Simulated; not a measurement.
**Cost against accuracy in the optics of LiF (Griceite)**

Settings are changed, step by step, from a base run on LiF (Griceite).

Main program and level: unnamed code; DFT, PBE, plane-wave PAW, default files, scalar-relativistic, independent-particle optical response without local fields.

**1. The structure**

Symmetry: Fm-3m, No. 225, cubic system. Conventional cell: a = 4.028 Å, b = 4.028 Å, c = 4.028 Å, α = 90.00°, β = 90.00°, γ = 90.00°. Nearest to F lie 6 Li at 2.01 Å. Nearest to Li lie 6 F at 2.01 Å. Farther neighbours and most contacts between anions are not listed.

As a file:

```cif
data_structure
_symmetry_space_group_name_H-M 'P 1'
_symmetry_Int_Tables_number 1
_cell_length_a 2.8482
_cell_length_b 2.8482
_cell_length_c 2.8482
_cell_angle_alpha 60.000
_cell_angle_beta 60.000
_cell_angle_gamma 60.000
_cell_volume 16.34
loop_
_atom_site_label
_atom_site_type_symbol
_atom_site_fract_x
_atom_site_fract_y
_atom_site_fract_z
_atom_site_occupancy
F1 F 0.50000 0.50000 0.50000 1
Li2 Li 0.00000 0.00000 0.00000 1
```

**2. Spectrum**

The spectrum is a sum over vertical transitions between filled and empty bands at the fixed density, so many empty bands are needed.

The input, input.yaml:

```yaml
crystal:
  lattice:
    - [0.0, 2.014, 2.014]
    - [2.014, 0.0, 2.014]
    - [2.014, 2.014, 0.0]
  atoms:
    - { symbol: F, position: [0.5, 0.5, 0.5] }
    - { symbol: Li, position: [0.0, 0.0, 0.0] }
kpoints:
  mp_grid: { grid: [10, 10, 10] }
scf:
  occupations: { method: fixed }
hamiltonian:
  xc: pbe
  pseudopotentials: { kind: paw }
output:
  optics:
    e_range: [0, 14]
    de: 0.05
    sigma: 0.1
    nscf_kmesh: { grid: [10, 10, 10] }
    bands: { spectra_wanted_up_to: 14 }
```

Launch:

```console
$ dft run input.yaml --threads 4 --pin off --max-ram 8192MiB --backend cpu --events-out ev --progress --plain --runs-dir out
```

Numbers of over 12 decimals in the logs are rounded to 6 here.

The program printed:

```text
[...]
Crystal: 2 atoms, lattice volume = 16.338 Å³
Basis set: ecut = 420 eV, 331 PW (Γ)
Bands: 9, of which v1, the nominal top of the filled ones, is band 5 counted from 1 (4 counted from 0)
[...]
Space group: Fm-3m (ITA 225), of the structure as read, at distance tolerance 2.5e-5 Å
k-points: 47 of 1000
[...]
preconditioner: auto → none  [insulator: Δε(μ)=9.078 eV  Ē_g=22.682 eV  n_scr=0 (ndim 8)  ℏωp=26.0 eV  f_vac=0.000  ε∞_Penn≈2.3]
[...]
SCF 1 converged in 10 iterations: F = -1016.167579 eV  dr2 = 7.16e-14
[...]
SCF converged after 10 iterations
Free energy (F): -1016.167579 eV
[...]
Fermi energy:    0.997888 eV
[...]
(head of the table of spectra)
# eps_inf(xx yy zz) = 2.086755 2.086755 2.086755
# eps_inf_bands = all
# eps_inf_summed_bands(xx yy zz) = 1.959823 1.959823 1.959823
# eps_inf_completed(xx yy zz) = 2.086755 2.086755 2.086755
# k_sum = mesh_cells
# eps2_relative_error = 0.0013
# eps_inf_relative_error = 0.0057
# f_sum_n_eff(xx yy zz) = 3.980608 3.980608 3.980608 of n_electrons = 10.000000
# f_sum_n_eff_momentum_only(xx yy zz) = 3.257765 3.257765 3.257765
# n_bands = 11
# n_bands_set_by = photon_energy
# valid_up_to_ev = 24.045913
# evaluated_top_ev = 75.950000
# all_electron_strengths = true
# band_completion = completed
# lanczos_steps = 7
# wanted_up_to_ev = 14.000000
# change_inside_cells = 0.0009 (estimated)
```

Wall time 1.9 s (4 threads of Intel Xeon Platinum 8488C (Sapphire Rapids), shared host); peak memory 0.59 GiB; 5.5 s of CPU time.

This step gave:

```
electronic dielectric constant ε∞, mean over x, y and z (by symmetry where fewer were run) : 2.087
absorption onset, first axis (α over 10⁴ cm⁻¹, or the direct gap if that lies higher)      : 9.089 eV
main peak of Im epsilon, first axis                                                        : 11.15 eV
least direct gap on the mesh                                                               : 9.089 eV
bands summed                                                                               : 11
spectra valid up to                                                                        : 24.05 eV
program's estimate of the k-sum error in Im epsilon                                        : 0.13 %
electrons in the f-sum                                                                     : 3.981
```

Table of Im ε, any direction by photon energy; read off at these points:

photon energy (eV), Im ε, any direction and a bar:
```
     8.50       0.00 
     9.00       0.01 
     9.50       0.52 #####
    10.00       0.81 ########
    10.50       1.15 ############
    11.00       2.39 #########################
    11.15       2.90 ##############################
    11.50       2.59 ###########################
    12.00       2.16 ######################
    12.50       1.79 ###################
    13.00       1.48 ###############
    13.50       1.25 #############
    14.00       1.01 ##########
```

The Im ε, any direction has its highest peak at 11.2 eV. 

**3. Scissors of 0.4 eV**

A scissors shift moves all empty bands up rigidly, as a cheap stand-in for the quasiparticle correction.

Edit input.yaml of step 2 so:

```diff
@@ -20,2 +20,3 @@
     sigma: 0.1
+    scissors: 0.4
     nscf_kmesh: { grid: [10, 10, 10] }
```

The program printed:

```text
[...]
Crystal: 2 atoms, lattice volume = 16.338 Å³
Basis set: ecut = 420 eV, 331 PW (Γ)
Bands: 9, of which v1, the nominal top of the filled ones, is band 5 counted from 1 (4 counted from 0)
[...]
k-points: 47 of 1000
[...]
SCF 1 converged in 10 iterations: F = -1016.167579 eV  dr2 = 7.16e-14
[...]
SCF converged after 10 iterations
Free energy (F): -1016.167579 eV
[...]
Fermi energy:    0.997888 eV
[...]
(head of the table of spectra)
# eps_inf(xx yy zz) = 2.061157 2.061157 2.061157
# eps_inf_bands = all
# eps_inf_summed_bands(xx yy zz) = 1.935307 1.935307 1.935307
# eps_inf_completed(xx yy zz) = 2.061157 2.061157 2.061157
# k_sum = mesh_cells
# eps2_relative_error = 0.0013
# eps_inf_relative_error = 0.0057
# f_sum_n_eff(xx yy zz) = 3.980608 3.980608 3.980608 of n_electrons = 10.000000
# f_sum_n_eff_momentum_only(xx yy zz) = 3.257765 3.257765 3.257765
# n_bands = 11
# n_bands_set_by = photon_energy
# valid_up_to_ev = 24.445913
# evaluated_top_ev = 76.350000
# all_electron_strengths = true
# band_completion = completed
# lanczos_steps = 7
# wanted_up_to_ev = 14.000000
# change_inside_cells = 0.0009 (estimated)
```

Elapsed: 1.8 s, on 4 threads; peak memory 0.58 GiB; 5.6 s of CPU time.

Read-outs, printed or worked out from the files:

- electronic dielectric constant ε∞, mean over x, y and z (by symmetry where fewer were run): 2.061
- absorption onset, first axis (α over 10⁴ cm⁻¹, or the direct gap if that lies higher): 9.489 eV
- main peak of Im epsilon, first axis: 11.55 eV
- least direct gap on the mesh: 9.489 eV
- spectra valid up to: 24.45 eV

The runs together. The Im ε by photon energy; read off at these points:

```tsv
photon energy (eV)	base run	scissors of 0.4 eV
8.50	0	0
9.00	0.0138	0
9.50	0.518	0.103
10.00	0.812	0.582
10.50	1.15	0.871
11.00	2.39	1.25
11.15	2.90	1.44
11.50	2.59	2.86
12.00	2.16	2.50
12.50	1.79	2.08
13.00	1.48	1.73
13.50	1.25	1.43
14.00	1.01	1.20
```

ε∞ goes from 2.09 to 2.06, the least direct gap goes from 9.09 to 9.49 eV, the onset goes from 9.09 to 9.49 eV and the main peak goes from 11.2 to 11.6 eV, at about the same cost.

**4. Scissors of 0.8 eV**

Edit input.yaml of step 3 so:

```diff
@@ -20,3 +20,3 @@
     sigma: 0.1
-    scissors: 0.4
+    scissors: 0.8
     nscf_kmesh: { grid: [10, 10, 10] }
```

The program printed:

```text
[...]
Crystal: 2 atoms, lattice volume = 16.338 Å³
Basis set: ecut = 420 eV, 331 PW (Γ)
Bands: 9, of which v1, the nominal top of the filled ones, is band 5 counted from 1 (4 counted from 0)
[...]
k-points: 47 of 1000
[...]
SCF 1 converged in 10 iterations: F = -1016.167579 eV  dr2 = 7.16e-14
[...]
SCF converged after 10 iterations
Free energy (F): -1016.167579 eV
[...]
Fermi energy:    0.997888 eV
[...]
(head of the table of spectra)
# eps_inf(xx yy zz) = 2.036904 2.036904 2.036904
# eps_inf_bands = all
# eps_inf_summed_bands(xx yy zz) = 1.912114 1.912114 1.912114
# eps_inf_completed(xx yy zz) = 2.036904 2.036904 2.036904
# k_sum = mesh_cells
# eps2_relative_error = 0.0013
# eps_inf_relative_error = 0.0057
# f_sum_n_eff(xx yy zz) = 3.980608 3.980608 3.980608 of n_electrons = 10.000000
# f_sum_n_eff_momentum_only(xx yy zz) = 3.257765 3.257765 3.257765
# n_bands = 11
# n_bands_set_by = photon_energy
# valid_up_to_ev = 24.845913
# evaluated_top_ev = 76.750000
# all_electron_strengths = true
# band_completion = completed
# lanczos_steps = 7
# wanted_up_to_ev = 14.000000
# change_inside_cells = 0.0008 (estimated)
```

It took 1.8 s on 4 threads; peak memory 0.59 GiB; 5.5 s of CPU time.

Read-outs, printed or worked out from the files:

* electronic dielectric constant ε∞, mean over x, y and z (by symmetry where fewer were run): 2.037
* absorption onset, first axis (α over 10⁴ cm⁻¹, or the direct gap if that lies higher): 9.889 eV
* main peak of Im epsilon, first axis: 11.95 eV
* least direct gap on the mesh: 9.889 eV
* spectra valid up to: 24.85 eV

The runs together. Table of Im ε by photon energy; read off at these points:

```tsv
photon energy (eV)	base run	scissors of 0.8 eV
8.50	0	0
9.00	0.0138	0
9.50	0.518	0
10.00	0.812	0.251
10.50	1.15	0.641
11.00	2.39	0.933
11.15	2.90	1.03
11.50	2.59	1.36
12.00	2.16	2.88
12.50	1.79	2.41
13.00	1.48	2.01
13.50	1.25	1.66
14.00	1.01	1.38
```

ε∞ goes from 2.09 to 2.04, the least direct gap goes from 9.09 to 9.89 eV, the onset goes from 9.09 to 9.89 eV and the main peak goes from 11.2 to 12.0 eV, at about the same cost.

**5. Scissors of 1.2 eV**

Edit input.yaml of step 4 so:

```diff
@@ -20,3 +20,3 @@
     sigma: 0.1
-    scissors: 0.8
+    scissors: 1.2
     nscf_kmesh: { grid: [10, 10, 10] }
```

The program printed:

```text
[...]
Crystal: 2 atoms, lattice volume = 16.338 Å³
Basis set: ecut = 420 eV, 331 PW (Γ)
Bands: 9, of which v1, the nominal top of the filled ones, is band 5 counted from 1 (4 counted from 0)
[...]
k-points: 47 of 1000
[...]
SCF 1 converged in 10 iterations: F = -1016.167579 eV  dr2 = 7.16e-14
[...]
SCF converged after 10 iterations
Free energy (F): -1016.167579 eV
[...]
Fermi energy:    0.997888 eV
[...]
(head of the table of spectra)
# eps_inf(xx yy zz) = 2.013883 2.013883 2.013883
# eps_inf_bands = all
# eps_inf_summed_bands(xx yy zz) = 1.890135 1.890135 1.890135
# eps_inf_completed(xx yy zz) = 2.013883 2.013883 2.013883
# k_sum = mesh_cells
# eps2_relative_error = 0.0013
# eps_inf_relative_error = 0.0057
# f_sum_n_eff(xx yy zz) = 3.980608 3.980608 3.980608 of n_electrons = 10.000000
# f_sum_n_eff_momentum_only(xx yy zz) = 3.257765 3.257765 3.257765
# n_bands = 11
# n_bands_set_by = photon_energy
# valid_up_to_ev = 25.245913
# evaluated_top_ev = 77.150000
# all_electron_strengths = true
# band_completion = completed
# lanczos_steps = 7
# wanted_up_to_ev = 14.000000
# change_inside_cells = 0.0007 (estimated)
```

Elapsed: 1.8 s, on 4 threads; peak memory 0.6 GiB.

Numbers from this step:

```
electronic dielectric constant ε∞, mean over x, y and z (by symmetry where fewer were run) : 2.014
absorption onset, first axis (α over 10⁴ cm⁻¹, or the direct gap if that lies higher)      : 10.29 eV
main peak of Im epsilon, first axis                                                        : 12.35 eV
least direct gap on the mesh                                                               : 10.29 eV
spectra valid up to                                                                        : 25.25 eV
```

The runs together. Table of Im ε by photon energy; read off at these points:

```tsv
photon energy (eV)	base run	scissors of 1.2 eV
8.50	0	0
9.00	0.0138	0
9.50	0.518	0
10.00	0.812	0
10.50	1.15	0.363
11.00	2.39	0.699
11.15	2.90	0.784
11.50	2.59	0.999
12.00	2.16	1.52
12.35	1.90	2.90
12.50	1.79	2.78
13.00	1.48	2.32
13.50	1.25	1.93
14.00	1.01	1.60
```

ε∞ goes from 2.09 to 2.01, the least direct gap goes from 9.09 to 10.3 eV, the onset goes from 9.09 to 10.3 eV and the main peak goes from 11.2 to 12.4 eV, at about the same cost.

**6. Scissors of 1.6 eV**

The gap is opened by hand; the transitions move up and the static response falls.

Edit input.yaml of step 5 so:

```diff
@@ -20,3 +20,3 @@
     sigma: 0.1
-    scissors: 1.2
+    scissors: 1.6
     nscf_kmesh: { grid: [10, 10, 10] }
```

The program printed:

```text
[...]
Crystal: 2 atoms, lattice volume = 16.338 Å³
Basis set: ecut = 420 eV, 331 PW (Γ)
Bands: 9, of which v1, the nominal top of the filled ones, is band 5 counted from 1 (4 counted from 0)
[...]
k-points: 47 of 1000
[...]
SCF 1 converged in 10 iterations: F = -1016.167579 eV  dr2 = 7.16e-14
[...]
SCF converged after 10 iterations
Free energy (F): -1016.167579 eV
[...]
Fermi energy:    0.997888 eV
[...]
(head of the table of spectra)
# eps_inf(xx yy zz) = 1.992730 1.992730 1.992730
# eps_inf_bands = all
# eps_inf_summed_bands(xx yy zz) = 1.848083 1.848083 1.848083
# eps_inf_completed(xx yy zz) = 1.992730 1.992730 1.992730
# k_sum = mesh_cells
# eps2_relative_error = 0.0013
# eps_inf_relative_error = 0.0073
# f_sum_n_eff(xx yy zz) = 3.676374 3.676374 3.676374 of n_electrons = 10.000000
# f_sum_n_eff_momentum_only(xx yy zz) = 3.060998 3.060998 3.060998
# n_bands = 10
# n_bands_set_by = photon_energy
# valid_up_to_ev = 22.376900
# evaluated_top_ev = 73.450000
# all_electron_strengths = true
# band_completion = completed
# lanczos_steps = 7
# wanted_up_to_ev = 14.000000
# change_inside_cells = 0.0009 (estimated)
```

It took 1.9 s on 4 threads; peak memory 0.57 GiB.

Numbers from this step:

```
electronic dielectric constant ε∞, mean over x, y and z (by symmetry where fewer were run) : 1.993
absorption onset, first axis (α over 10⁴ cm⁻¹, or the direct gap if that lies higher)      : 10.69 eV
main peak of Im epsilon, first axis                                                        : 12.75 eV
least direct gap on the mesh                                                               : 10.69 eV
bands summed                                                                               : 10
spectra valid up to                                                                        : 22.38 eV
electrons in the f-sum                                                                     : 3.676
```

The runs together. Im ε against photon energy; read off at these points:

```tsv
photon energy (eV)	base run	scissors of 1.6 eV
8.50	0	0
9.00	0.0138	0
9.50	0.518	0
10.00	0.812	0
10.50	1.15	3.9e-4
11.00	2.39	0.447
11.15	2.90	0.550
11.50	2.59	0.755
12.00	2.16	1.07
12.50	1.79	1.81
12.75	1.63	2.90
13.00	1.48	2.68
13.50	1.25	2.24
14.00	1.01	1.86
```

ε∞ goes from 2.09 to 1.99, the least direct gap goes from 9.09 to 10.7 eV, the onset goes from 9.09 to 10.7 eV and the main peak goes from 11.2 to 12.8 eV, at about the same cost.

**7. Scissors of 2 eV**

Edit input.yaml of step 6 so:

```diff
@@ -20,3 +20,3 @@
     sigma: 0.1
-    scissors: 1.6
+    scissors: 2.0
     nscf_kmesh: { grid: [10, 10, 10] }
```

The program printed:

```text
[...]
Crystal: 2 atoms, lattice volume = 16.338 Å³
Basis set: ecut = 420 eV, 331 PW (Γ)
Bands: 9, of which v1, the nominal top of the filled ones, is band 5 counted from 1 (4 counted from 0)
[...]
k-points: 47 of 1000
[...]
SCF 1 converged in 10 iterations: F = -1016.167579 eV  dr2 = 7.16e-14
[...]
SCF converged after 10 iterations
Free energy (F): -1016.167579 eV
[...]
Fermi energy:    0.997888 eV
[...]
(head of the table of spectra)
# eps_inf(xx yy zz) = 1.971872 1.971872 1.971872
# eps_inf_bands = all
# eps_inf_summed_bands(xx yy zz) = 1.828498 1.828498 1.828498
# eps_inf_completed(xx yy zz) = 1.971872 1.971872 1.971872
# k_sum = mesh_cells
# eps2_relative_error = 0.0013
# eps_inf_relative_error = 0.0073
# f_sum_n_eff(xx yy zz) = 3.676374 3.676374 3.676374 of n_electrons = 10.000000
# f_sum_n_eff_momentum_only(xx yy zz) = 3.060998 3.060998 3.060998
# n_bands = 10
# n_bands_set_by = photon_energy
# valid_up_to_ev = 22.776900
# evaluated_top_ev = 73.850000
# all_electron_strengths = true
# band_completion = completed
# lanczos_steps = 7
# wanted_up_to_ev = 14.000000
# change_inside_cells = 0.0009 (estimated)
```

Wall time 1.8 s (4 threads); peak memory 0.57 GiB.

This step gave:

| Item | Value |
| --- | --- |
| electronic dielectric constant ε∞, mean over x, y and z (by symmetry where fewer were run) | 1.972 |
| absorption onset, first axis (α over 10⁴ cm⁻¹, or the direct gap if that lies higher) | 11.09 eV |
| main peak of Im epsilon, first axis | 13.15 eV |
| least direct gap on the mesh | 11.09 eV |
| spectra valid up to | 22.78 eV |

The Im ε has structure finer than the step of the table below, so its rows give means over 0.5 eV, whole bins alone (the curve runs from 0 to 14 eV). Peaks (eV: height): base run 11.15: 2.90; scissors of 2 eV 13.15: 2.90.

The runs together. Im ε against photon energy; means over each step:

```tsv
photon energy (eV)	base run	scissors of 2 eV
8.5	0	0
9.0	0.0750	0
9.5	0.510	0
10.0	0.814	0
10.5	1.17	0
11.0	2.29	0.0750
11.5	2.59	0.510
12.0	2.16	0.814
12.5	1.80	1.17
13.0	1.49	2.29
13.5	1.25	2.59
```

ε∞ goes from 2.09 to 1.97, the least direct gap goes from 9.09 to 11.1 eV and the onset goes from 9.09 to 11.1 eV, at about the same cost.

**8. Cost and result**

Times are for 4 threads of Intel Xeon Platinum 8488C (Sapphire Rapids), shared host. The series side by side:

```tsv
no.	run	absorption onset, first axis (α over 10⁴ cm⁻¹, or the direct gap if that lies higher) (eV)	electronic dielectric constant ε∞, mean over x, y and z (by symmetry where fewer were run)	time	memory (GiB)
1	spectrum	9.089	2.087	1.9 s	0.59
2	scissors of 0.4 eV	9.489	2.061	1.8 s	0.58
3	scissors of 0.8 eV	9.889	2.037	1.8 s	0.59
4	scissors of 1.2 eV	10.29	2.014	1.8 s	0.60
5	scissors of 1.6 eV	10.69	1.993	1.9 s	0.57
6	scissors of 2 eV	11.09	1.972	1.8 s	0.57
```

**9. Outcome**

- electronic dielectric constant ε∞, mean over x, y and z (by symmetry where fewer were run) (independent particles): 2.09
- absorption onset, first axis (α over 10⁴ cm⁻¹, or the direct gap if that lies higher): 9.09 eV
- main peak of Im epsilon, first axis: 11.2 eV

**Reading.** ε∞ moves most in “scissors of 2 eV” (-6 %), “scissors of 1.6 eV” (-5 %) and “scissors of 1.2 eV” (-3 %). Lines 0.1 eV wide carry a tail of absorption under the direct gap, past the threshold already at 9.04 eV. Across the runs of step 8 the absorption onset, first axis (α over 10⁴ cm⁻¹, or the direct gap if that lies higher) runs from 9.09 eV (spectrum) to 11.1 eV (scissors of 2 eV). Excitons and phonon-assisted transitions are missing, and so are local fields; PBE gaps are as a rule too small, which pulls the onset down and ε∞ up. In the base run ε includes the program's bounded estimate of what the bands above those summed add.

[Logs are printed without paths, hosts, clocks, repeated set-up lines and the standing remarks that a program may print on its own settings, such as how far it seeks lower states.]

[Hosts, paths, dates, database ids (printed as entryN), source tags and the programs' standing remarks are cut or masked in the printed files.]
